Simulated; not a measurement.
# Magnetic state of Fe3Ge from several starts

Does Fe3Ge prefer parallel or opposed moments?

Method: PBEsol; plane-wave spin-polarised DFT, collinear, default PAW files, self-consistent single point.

In doubt: warnings of the run leave room for a lower electronic state (steps 3, 4, 5, 6), so energies may not be the lowest and differences between runs may mislead.

### 1. Set-up

The structure is cubic, space group Pm-3m (No. 221). The conventional cell has a = 3.661 Å, b = 3.661 Å, c = 3.661 Å, α = 90.00°, β = 90.00°, γ = 90.00°. Nearest to Fe lie 4 Ge at 2.59 Å and 8 Fe at 2.59 Å. Ge has 12 Fe at 2.59 Å nearest. Farther neighbours are not listed.

### 2. Order 1, typed as ferro +++

The density is converged from the given moments; the state reached depends on that start.

All moments start parallel, the simplest order.

Contents of input.yaml:

```yaml
crystal:
  lattice:
    - [3.66050052, 0.0, 0.0]
    - [0.0, 3.66050052, 0.0]
    - [0.0, 0.0, 3.66050052]
  atoms:
    - { symbol: Fe, position: [0.0, 0.5, 0.5], spin: 2.8 }
    - { symbol: Fe, position: [0.5, 0.5, 0.0], spin: 2.8 }
    - { symbol: Fe, position: [0.5, 0.0, 0.5], spin: 2.8 }
    - { symbol: Ge, position: [0.0, 0.0, 0.0] }
magnetization:
  spin_polarized: true
kpoints:
  mp_grid: { grid: [10, 10, 10] }
hamiltonian:
  xc: pbesol
scf:
  occupations: { method: fermi_dirac, width: 0.1 }
checkpoint:
  write: ground.run
  compress: false
  write_wavefunctions: false
  write_every: 100000
```

The run is started by

```console
$ dft run input.yaml --threads 2 --pin off --max-ram 5120MiB --backend cpu --events-out ev --progress --plain --runs-dir out
```

Numbers of over 12 decimals in the logs are rounded to 6 here.

Log:

```text
Engine: dft, aarch64-unknown-linux-gnu
Pseudopotentials: kind: paw
Pseudopotential: Fe, paw, valence charge 16, recommended cutoff 420 eV (normal), Fe.paw
Pseudopotential: Ge, paw, valence charge 14, recommended cutoff 420 eV (normal), Ge.paw
Functional definition: PBEsol
  exchange = pbesol_x
  correlation = pbesol_c
Crystal: 4 atoms, lattice volume = 49.048 Å³
Basis set: ecut = 420 eV, 949 PW (Γ)
Bands: 43, of which v1, the nominal top of the filled ones, is band 31 counted from 1 (30 counted from 0)
Symmetry: 48 space group operations
Space group: Pm-3m (ITA 221), of the structure as read, at distance tolerance 3.7e-5 Å
Magnetic group: BNS 221.92 (UNI 1594), of the structure as read, at distance tolerance 3.7e-5 Å
k-points: 56 of 1000
Non-local potential: Fe, projectors of the file, l = 0: 3, l = 1: 2, l = 2: 3, l = 3: 1
Non-local potential: Ge, projectors of the file, l = 0: 2, l = 1: 2, l = 2: 3, l = 3: 1
PAW form: soft (Blöchl's): semilocal exchange-correlation on the pseudo side does not see the compensation charge
PAW frozen core: Fe, regenerated for the run's functional, and the local potential with it (the file was generated under x = pbe(κ = 0.804, μ = 0.219515), c = pbe(β = 0.066725))
PAW frozen core: Ge, regenerated for the run's functional, and the local potential with it (the file was generated under x = pbe(κ = 0.804, μ = 0.219515), c = pbe(β = 0.066725))
PAW one-centre angular grid: Fe, 590 points (default); XC on 64 Gauss nodes
PAW one-centre angular grid: Ge, 590 points (default); XC on 64 Gauss nodes
Initial density: superposition of atomic densities (chi_scale 0.1, normalization cell)
Starting moments: Σ|m| = 8.4 μB on 3 of 4 sites
Initial wavefunctions: pseudopotential atomic-orbital guess
Functional: x = pbesol(κ = 0.804, μ = 0.123457), c = pbesol(β = 0.046)
SCF iter   1: F=—  HF=-17599.748256 eV  |F-HF|=—  |Δ(HF+E_count)|=         —  Δρ=8.07e-2 (↑8.07e-2 ↓3.98e-2)  dr2=3.02e0  dr2_m=7.38e-1  M=6.411 μB ∫|m|=6.728 μB  β_m=0.30  ethr=3.10e-3  ⟨swp⟩=5.8  Hψ=15906  notcnv=0  defer=35
Mixer restart at iter 1: flushing history
preconditioner: auto → Kerker (q_TF=auto, 2.837 Å⁻¹)  [metal: Δε(μ)=0.003 eV  Ē_g=13.650 eV  σ=0.100 eV  W_gap=0.01  n_scr=18 (ndim 8)  ℏωp=32.7 eV  f_vac=0.000  D(μ)=3.80/eV (n_scr^D=32)]
spin=Collinear: Kerker preconditioning applied to the charge; magnetization (m = ρ↑ − ρ↓) channel mixes plain (no charge-response kernel on spin).
SCF iter   2: F=—  HF=-17598.827996 eV  |F-HF|=—  |Δ(HF+E_count)|=   9.20e-1  Δρ=2.66e-2 (↑2.49e-2 ↓2.66e-2)  dr2=5.32e-1  dr2_m=1.49e-1  M=6.690 μB ∫|m|=7.051 μB  β_m=0.38  ethr=3.10e-3  ⟨swp⟩=2.1  Hψ=7300  notcnv=0  defer=188
SCF iter   3: F=—  HF=-17599.696810 eV  |F-HF|=—  |Δ(HF+E_count)|=   8.69e-1  Δρ=1.79e-2 (↑1.03e-2 ↓1.79e-2)  dr2=3.12e-1  dr2_m=4.61e-2  M=6.636 μB ∫|m|=7.045 μB  β_m=0.69  ethr=8.58e-4  ⟨swp⟩=2.0  Hψ=5641  notcnv=0  defer=188
SCF iter   4: F=—  HF=-17600.504944 eV  |F-HF|=—  |Δ(HF+E_count)|=   8.08e-1  Δρ=7.58e-3 (↑5.25e-3 ↓7.58e-3)  dr2=1.49e-1  dr2_m=1.92e-3  M=6.463 μB ∫|m|=6.925 μB  β_m=0.84  ethr=5.03e-4  ⟨swp⟩=2.7  Hψ=7724  notcnv=0  defer=188
SCF iter   5: F=—  HF=-17600.492707 eV  |F-HF|=—  |Δ(HF+E_count)|=         —  Δρ=1.90e-3 (↑1.43e-3 ↓1.90e-3)  dr2=4.64e-3  dr2_m=1.37e-4  M=6.430 μB ∫|m|=6.895 μB  β_m=0.84  ethr=2.40e-4  ⟨swp⟩=2.6  Hψ=8193  notcnv=0  defer=196
Mixer restart at iter 5: flushing history
SCF iter   6: F=—  HF=-17600.494428 eV  |F-HF|=—  |Δ(HF+E_count)|=   1.72e-3  Δρ=1.95e-3 (↑1.45e-3 ↓1.95e-3)  dr2=3.63e-3  dr2_m=5.30e-5  M=6.440 μB ∫|m|=6.903 μB  β_m=0.74  ethr=7.49e-6  ⟨swp⟩=2.1  Hψ=6701  notcnv=0  defer=196
SCF iter   7: F=—  HF=-17600.493105 eV  |F-HF|=—  |Δ(HF+E_count)|=   1.32e-3  Δρ=9.50e-4 (↑5.01e-4 ↓9.50e-4)  dr2=3.03e-4  dr2_m=1.94e-4  M=6.450 μB ∫|m|=6.915 μB  β_m=0.87  ethr=5.85e-6  ⟨swp⟩=2.0  Hψ=6962  notcnv=0  defer=196
SCF iter   8: F=—  HF=-17600.493461 eV  |F-HF|=—  |Δ(HF+E_count)|=   3.55e-4  Δρ=3.99e-4 (↑1.95e-4 ↓3.99e-4)  dr2=1.58e-4  dr2_m=5.73e-6  M=6.457 μB ∫|m|=6.922 μB  β_m=0.89  ethr=4.89e-7  ⟨swp⟩=2.0  Hψ=6927  notcnv=0  defer=196
SCF iter   9: F=—  HF=-17600.493498 eV  |F-HF|=—  |Δ(HF+E_count)|=   3.73e-5  Δρ=5.80e-4 (↑5.80e-4 ↓2.15e-4)  dr2=1.50e-4  dr2_m=1.71e-5  M=6.461 μB ∫|m|=6.927 μB  β_m=0.72  ethr=2.55e-7  ⟨swp⟩=2.0  Hψ=8595  notcnv=0  defer=196
SCF iter  10: F=—  HF=-17600.493447 eV  |F-HF|=—  |Δ(HF+E_count)|=   5.13e-5  Δρ=7.80e-5 (↑7.80e-5 ↓2.74e-5)  dr2=2.88e-6  dr2_m=5.84e-7  M=6.459 μB ∫|m|=6.925 μB  β_m=0.86  ethr=2.42e-7  ⟨swp⟩=3.0  Hψ=9220  notcnv=0  defer=196
SCF iter  11: F=—  HF=-17600.493446 eV  |F-HF|=—  |Δ(HF+E_count)|=   8.48e-7  Δρ=1.51e-5 (↑1.51e-5 ↓8.41e-6)  dr2=6.27e-8  dr2_m=4.77e-8  M=6.459 μB ∫|m|=6.925 μB  β_m=0.93  ethr=4.65e-9  ⟨swp⟩=2.2  Hψ=8232  notcnv=0  defer=196
SCF iter  12: F=-17600.493446 eV  HF=-17600.493446 eV  |F-HF|=3.67e-9  |Δ(HF+E_count)|=   1.83e-8  Δρ=2.12e-6 (↑1.84e-6 ↓2.12e-6)  dr2=8.33e-9  dr2_m=1.50e-10  M=6.459 μB ∫|m|=6.925 μB  ethr=1.01e-10  ⟨swp⟩=1.0  Hψ=12541  notcnv=0
SCF 1 converged in 12 iterations: F = -17600.493446 eV  dr2 = 8.33e-9
  greatest PAW one-centre occupation: 1.002 electrons in one spin orbital (limit 2), on the Fe atom at site 1 (counted from 0), in its partial waves of l = 1
SCF converged after 12 iterations
Magnetization: 6.4593 μB (34.2297 up, 27.7703 down)
Absolute magnetization: 6.9270 μB (∫|ρ↑−ρ↓|, with the PAW one-centre terms)
Spin contamination: 0.1138 ħ² per cell (⟨S²⟩ above its minimum at these occupations)
Per-site moments (μB) at R_I (Å): [(2.212434, 1.067700), (2.212434, 1.067700), (2.212434, 1.067700), (-0.114510, 1.067700)]
Free energy (F): -17600.493446 eV
Harris-Foulkes:  -17600.493446 eV  (|F-HF|=3.67e-9)
Internal energy: -17600.382444 eV  (E = F + TS)
E sigma→0 (E₀):  -17600.437945 eV
Entropy (-TS):   -0.111002 eV (-27.750 meV/atom)
Fermi energy:    17.640699 eV
--- Per-component energies (eV) ---
  E_band       = -719.592106
  E_kinetic    = 1164.501538
  E_local      = -8277.066922  (includes V_loc(G=0)·N_el)
  E_nonlocal   = 1084.843959
  E_hartree    = 3519.433451
  E_xc         = -426.423757
  E_vxc        = -519.232201  (∫ρ·V_xc dr)
  E_paw        = -5987.578585  (= ΣΔE_a)
  E_vpaw       = -1211.503992  (= ΣTr[D̂ρ^β])
  E_aug_tail   = 0.002689  (compensation charges beyond the density's cutoff)
  E_ewald      = -8679.550360
  E_core_change = 1.455541  (= ΣΔE_core)
  E_smearing   = -0.111002  (= −TS)
  E_closure    = 0.000000  (closes the sum)
  Σ components = -17600.493446   (vs F -17600.493446, Δ=0.00e0)
```

Elapsed: 9.7 s, on 2 threads of Arm Neoverse V1, shared host; peak memory 0.49 GiB; 19 s of CPU time.

Site moment by atom:

```
atom  site moment (μB)
 Fe1              2.21
 Fe2              2.21
 Fe3              2.21
 Ge4             -0.11
```

The run ends ferromagnetic, with moments up to 2.21 μB.

### 3. Start 2: antiferro q=(0,0,1/2) +−+−+−

Wavevectors q are in fractions of the reciprocal vectors of the first cell as typed.

Now an order with opposed moments, at the same cutoff and smearing.

The cell is doubled to 8 atoms to hold this order.

input.yaml, the sections that differ from step 2:

```yaml
crystal:
  lattice:
    - [3.66050052, 0.0, 0.0]
    - [0.0, 3.66050052, 0.0]
    - [0.0, 0.0, 7.32100104]
  atoms:
    - { symbol: Fe, position: [0.0, 0.5, 0.25], spin: 2.8 }
    - { symbol: Fe, position: [0.0, 0.5, 0.75], spin: -2.8 }
    - { symbol: Fe, position: [0.5, 0.5, 0.0], spin: 2.8 }
    - { symbol: Fe, position: [0.5, 0.5, 0.5], spin: -2.8 }
    - { symbol: Fe, position: [0.5, 0.0, 0.25], spin: 2.8 }
    - { symbol: Fe, position: [0.5, 0.0, 0.75], spin: -2.8 }
    - { symbol: Ge, position: [0.0, 0.0, 0.0] }
    - { symbol: Ge, position: [0.0, 0.0, 0.5] }
kpoints:
  mp_grid: { grid: [10, 10, 5] }
# magnetization, hamiltonian, scf, checkpoint: as in step 2
```

Log:

```text
[...]
Crystal: 8 atoms, lattice volume = 98.096 Å³
Basis set: ecut = 420 eV, 1921 PW (Γ)
Bands: 85, of which v1, the nominal top of the filled ones, is band 62 counted from 1 (61 counted from 0)
Symmetry: 8 space group operations
[...]
k-points: 63 of 500 (time reversal used)
[...]
Starting moments: Σ|m| = 16.8 μB on 6 of 8 sites
Starting magnetic order: antiferromagnet; a translation exchanges its spin sublattices: spin-degenerate at every k-point
[...]
SCF iter   1: F=—  HF=-35199.494032 eV  |F-HF|=—  |Δ(HF+E_count)|=         —  Δρ=6.76e-2 (↑6.76e-2 ↓6.76e-2)  dr2=6.27e0  dr2_m=1.90e0  M=0.000 μB ∫|m|=13.155 μB  β_m=0.30  ethr=3.10e-3  ⟨swp⟩=4.8  Hψ=16667  notcnv=0  defer=192
[...]
SCF iter  15: F=-35200.424045 eV  HF=-35200.424045 eV  |F-HF|=8.73e-10  |Δ(HF+E_count)|=  4.73e-10  Δρ=6.16e-7 (↑6.16e-7 ↓6.16e-7)  dr2=1.03e-9  dr2_m=1.33e-10  M=0.000 μB ∫|m|=13.434 μB  ethr=2.30e-12  ⟨swp⟩=1.0  Hψ=12819  notcnv=0
SCF 1 converged in 15 iterations: F = -35200.424045 eV  dr2 = 1.03e-9
[...]
WARN: an SCF from ferromagnetic starting moments (-2.80, -2.80, -2.80, -2.80, -2.80, -2.80, 0.00, 0.00 Bohr magnetons, atom by atom) was not made, by what the run has read of turns of its moments that order reads lower: the deck asks for what bars it, or types moments that do (magnetization.spin_polarized, in the input reference, names some of the keys), or the run goes by scf.lower_state_search: light, the default, which as a rule tries one only behind a close that has lost an order of both signs, or on which an open d or half-filled 4f shell of a PAW file has lost a moment that was set nearer to Hund's than to what is left; [rest of the remark cut]
SCF converged after 15 iterations
Magnetization: 0.0000 μB (62.0000 up, 62.0000 down)
Absolute magnetization: 13.4399 μB (∫|ρ↑−ρ↓|, with the PAW one-centre terms)
[...]
Per-site moments (μB) at R_I (Å): [(2.199657, 1.067700), (-2.199657, 1.067700), (2.054052, 1.067700), (-2.054052, 1.067700), (2.199657, 1.067700), (-2.199657, 1.067700), (-0.016894, 1.067700), (0.016894, 1.067700)]
Free energy (F): -35200.424045 eV
[...]
Internal energy: -35200.084903 eV  (E = F + TS)
E sigma→0 (E₀):  -35200.254474 eV
Entropy (-TS):   -0.339142 eV (-42.393 meV/atom)
Fermi energy:    17.481678 eV
[...]
```

The job ended after 56 s (2 threads; peak memory 0.84 GiB; 1.9 min of CPU time).

Site moment by atom:

```
atom  site moment (μB)
 Fe1              2.20
 Fe2             -2.20
 Fe3              2.05
 Fe4             -2.05
 Fe5              2.20
 Fe6             -2.20
 Ge7             -0.02
 Ge8              0.02
```

The run ends antiferromagnetic, with moments up to 2.20 μB, 70.4 meV an atom above the first run in free energy.

### 4. Start 3: antiferro q=(0,0,1/2) +−+−−+

A self-consistent run from these starting moments shows which magnetic state they lead to.

This order needs a doubled cell of 8 atoms.

Edit input.yaml of step 3 so:

```diff
@@ -10,4 +10,4 @@
     - { symbol: Fe, position: [0.5, 0.5, 0.5], spin: -2.8 }
-    - { symbol: Fe, position: [0.5, 0.0, 0.25], spin: 2.8 }
-    - { symbol: Fe, position: [0.5, 0.0, 0.75], spin: -2.8 }
+    - { symbol: Fe, position: [0.5, 0.0, 0.25], spin: -2.8 }
+    - { symbol: Fe, position: [0.5, 0.0, 0.75], spin: 2.8 }
     - { symbol: Ge, position: [0.0, 0.0, 0.0] }
```

Log:

```text
[...]
Crystal: 8 atoms, lattice volume = 98.096 Å³
Basis set: ecut = 420 eV, 1921 PW (Γ)
Bands: 85, of which v1, the nominal top of the filled ones, is band 62 counted from 1 (61 counted from 0)
[... 1 set-up line as in the run before ...]
[...]
k-points: 63 of 500 (time reversal used)
[...]
Starting moments: Σ|m| = 16.8 μB on 6 of 8 sites
[...]
Per-site moments (μB) at R_I (Å): [(1.939387, 1.067700), (-1.939387, 1.067700), (2.030502, 1.067700), (-2.030502, 1.067700), (-1.939387, 1.067700), (1.939387, 1.067700), (-0.015557, 1.067700), (0.015557, 1.067700)]
Free energy (F): -35199.943938 eV
[...]
Internal energy: -35199.574062 eV  (E = F + TS)
E sigma→0 (E₀):  -35199.759000 eV
Entropy (-TS):   -0.369877 eV (-46.235 meV/atom)
Fermi energy:    17.435379 eV
[...]
[key lines of the parts left out:]
SCF converged after 15 iterations
Magnetization: 0.0000 μB (62.0000 up, 62.0000 down)
```

Wall time 58 s (2 threads); peak memory 0.89 GiB.

Site moment by atom:

```
atom  site moment (μB)
 Fe1              1.94
 Fe2             -1.94
 Fe3              2.03
 Fe4             -2.03
 Fe5             -1.94
 Fe6              1.94
 Ge7             -0.02
 Ge8              0.02
```

The run ends antiferromagnetic, with moments up to 2.03 μB, 130 meV an atom above the first run in free energy.

### 5. Order 4, typed as antiferro q=(0,1/2,1/2) +−+−+−

This order needs a doubled cell of 8 atoms.

This run holds the same structure in another cell (b 3.661 → 7.321 Å, c 7.321 → 5.177 Å, α 90.0 → 45.0°).

input.yaml, the sections that differ from step 4:

```yaml
crystal:
  lattice:
    - [3.66050052, 0.0, 0.0]
    - [0.0, 7.32100104, 0.0]
    - [0.0, 3.66050052, 3.66050052]
  atoms:
    - { symbol: Fe, position: [0.0, 0.0, 0.5], spin: 2.8 }
    - { symbol: Fe, position: [0.0, 0.5, 0.5], spin: -2.8 }
    - { symbol: Fe, position: [0.5, 0.25, 0.0], spin: 2.8 }
    - { symbol: Fe, position: [0.5, 0.75, 0.0], spin: -2.8 }
    - { symbol: Fe, position: [0.5, 0.75, 0.5], spin: 2.8 }
    - { symbol: Fe, position: [0.5, 0.25, 0.5], spin: -2.8 }
    - { symbol: Ge, position: [0.0, 0.0, 0.0] }
    - { symbol: Ge, position: [0.0, 0.5, 0.0] }
kpoints:
  mp_grid: { grid: [10, 5, 10] }
# magnetization, hamiltonian, scf, checkpoint: as in step 4
```

Log:

```text
[...]
Crystal: 8 atoms, lattice volume = 98.096 Å³
Basis set: ecut = 420 eV, 1901 PW (Γ)
Bands: 85, of which v1, the nominal top of the filled ones, is band 62 counted from 1 (61 counted from 0)
Symmetry: 4 space group operations
[...]
k-points: 108 of 500 (time reversal used)
[...]
Starting moments: Σ|m| = 16.8 μB on 6 of 8 sites
[...]
Per-site moments (μB) at R_I (Å): [(2.122000, 1.067700), (-2.122000, 1.067700), (2.009943, 1.067700), (-2.009943, 1.067700), (2.009943, 1.067700), (-2.009943, 1.067700), (-0.00183568, 1.067700), (0.00183568, 1.067700)]
Free energy (F): -35200.217593 eV
[...]
Internal energy: -35199.902074 eV  (E = F + TS)
E sigma→0 (E₀):  -35200.059833 eV
Entropy (-TS):   -0.315519 eV (-39.440 meV/atom)
Fermi energy:    17.420975 eV
[...]
[key lines of the parts left out:]
SCF converged after 14 iterations
Magnetization: 0.0000 μB (62.0000 up, 62.0000 down)
```

Elapsed: 98 s, on 2 threads; peak memory 1.2 GiB.

The run ends antiferromagnetic, with moments up to 2.12 μB, 96.2 meV an atom above the first run in free energy.

### 6. Run 5 (antiferro q=(1/2,1/2,1/2) +−+−+−)

The cell is doubled to 8 atoms to hold this order.

This run holds the same structure in another cell (a 3.661 → 7.321 Å, b 7.321 → 5.177 Å, α 45.0 → 60.0°, β 90.0 → 45.0°, γ 90.0 → 45.0°).

input.yaml, the sections that differ from step 5:

```yaml
crystal:
  lattice:
    - [7.32100104, 0.0, 0.0]
    - [3.66050052, 3.66050052, 0.0]
    - [3.66050052, 0.0, 3.66050052]
  atoms:
    - { symbol: Fe, position: [0.5, 0.5, 0.5], spin: 2.8 }
    - { symbol: Fe, position: [0.0, 0.5, 0.5], spin: -2.8 }
    - { symbol: Fe, position: [0.0, 0.5, 0.0], spin: 2.8 }
    - { symbol: Fe, position: [0.5, 0.5, 0.0], spin: -2.8 }
    - { symbol: Fe, position: [0.0, 0.0, 0.5], spin: 2.8 }
    - { symbol: Fe, position: [0.5, 0.0, 0.5], spin: -2.8 }
    - { symbol: Ge, position: [0.0, 0.0, 0.0] }
    - { symbol: Ge, position: [0.5, 0.0, 0.0] }
kpoints:
  mp_grid: { grid: [5, 10, 10] }
# magnetization, hamiltonian, scf, checkpoint: as in step 5
```

Log:

```text
[...]
Crystal: 8 atoms, lattice volume = 98.096 Å³
Basis set: ecut = 420 eV, 1917 PW (Γ)
Bands: 85, of which v1, the nominal top of the filled ones, is band 62 counted from 1 (61 counted from 0)
Symmetry: 12 space group operations
[...]
k-points: 58 of 500
[...]
Starting moments: Σ|m| = 16.8 μB on 6 of 8 sites
[...]
Per-site moments (μB) at R_I (Å): [(2.019271, 1.067700), (-2.019271, 1.067700), (2.019271, 1.067700), (-2.019271, 1.067700), (2.019271, 1.067700), (-2.019271, 1.067700), (0.00199155, 1.067700), (-0.00199155, 1.067700)]
Free energy (F): -35200.173307 eV
[...]
Internal energy: -35199.881722 eV  (E = F + TS)
E sigma→0 (E₀):  -35200.027515 eV
Entropy (-TS):   -0.291584 eV (-36.448 meV/atom)
Fermi energy:    17.370796 eV
[...]
[key lines of the parts left out:]
SCF converged after 13 iterations
Magnetization: 0.0000 μB (62.0000 up, 62.0000 down)
```

Elapsed: 30 s, on 2 threads; peak memory 0.89 GiB; 60 s of CPU time.

The run ends antiferromagnetic, with moments up to 2.02 μB, 102 meV an atom above the first run in free energy.

### 7. Energies of the orders

Lowest of the starts tried; no proof of the ground state. Ranking, by row:

```
                     typed order        final state  order kept  energy over the lowest (meV an atom)  energy (meV a magnetic atom)  largest moment (μB)  net moment (μB a cell)  atoms
                       ferro +++      ferromagnetic         yes                                     0                             0                2.212                   6.459      4
    antiferro q=(0,0,1/2) +-+-+-  antiferromagnetic         yes                                 70.36                         93.81                  2.2                       0      8
  antiferro q=(0,1/2,1/2) +-+-+-  antiferromagnetic         yes                                 96.16                         128.2                2.122                       0      8
antiferro q=(1/2,1/2,1/2) +-+-+-  antiferromagnetic         yes                                 101.7                         135.6                2.019                       0      8
    antiferro q=(0,0,1/2) +-+--+  antiferromagnetic         yes                                 130.4                         173.8                 2.03                       0      8
```

### 8. Check by the couplings

Couplings from a run on the lowest state (constrained moments), the nearest shells, then any above a tenth of the largest J:

```
 pair  distance (Å)  mean J (meV)  range within the shell (meV)
Fe–Fe          2.59          22.1                             0
Fe–Fe          3.66        -0.744                           5.1
Fe–Fe          4.48        -0.836                             0
Fe–Fe          5.18         -1.32                           6.2
Fe–Fe          5.79         0.855                             0
Fe–Fe          6.34         0.248                             0
Fe–Fe          6.85        -0.353                             0
Fe–Fe          7.32        -0.690                          0.39
```

With E = −Σ J e·e over ordered pairs, summed pair by pair out to 7.77 Å, the orders cost (meV a magnetic atom):

```
                     typed order  self-consistent  from the couplings
                       ferro +++              0.0                 0.0
    antiferro q=(0,0,1/2) +-+-+-             93.8                77.6
  antiferro q=(0,1/2,1/2) +-+-+-            128.2               144.1
antiferro q=(1/2,1/2,1/2) +-+-+-            135.6               166.2
    antiferro q=(0,0,1/2) +-+--+            173.8               224.6
```

### 9. What came out

```yaml
lowest_state_found: ferromagnetic (typed ferro +++)
largest_site_moment_in_that_state: 2.21 μB
net_moment_a_cell_in_that_state: 6.46 μB
next_state: antiferromagnetic, 93.8 meV a magnetic atom higher
```

What this shows: Of the runs that finished, the ferromagnetic state from the start «ferro +++» lies lowest, with moments up to 2.21 μB, 94 meV a magnetic atom below the next, an antiferromagnetic state. The couplings rank the orders as the self-consistent runs do; the largest miss is 50.8 meV, on an order at 174 meV.

**Limits.** Only free energies at a smearing of 0.1 eV are compared; with states at the Fermi level the differences shift at zero width. Only 5 distinct end states were reached, which is no proof of the ground state: further patterns and wavevectors are not in the ranking. The cell is a computed entry of a database, at its computed volume; whether it is the phase that this substance takes at low temperature was not checked, so the results belong to this structure alone.

[Logs and program files are shortened in this print: banners, set-up blocks, solver, clock and traceback lines can be left out without a mark of their own.]

[Logs are printed without paths, hosts, clocks, repeated set-up lines and the standing remarks that a program may print on its own settings, such as how far it seeks lower states.]

[Hosts, paths, dates, database ids (printed as entryN), source tags and the programs' standing remarks are cut or masked in the printed files.]

[Where a cell is said to come from a database of computed structures, the database is the Materials Project.]
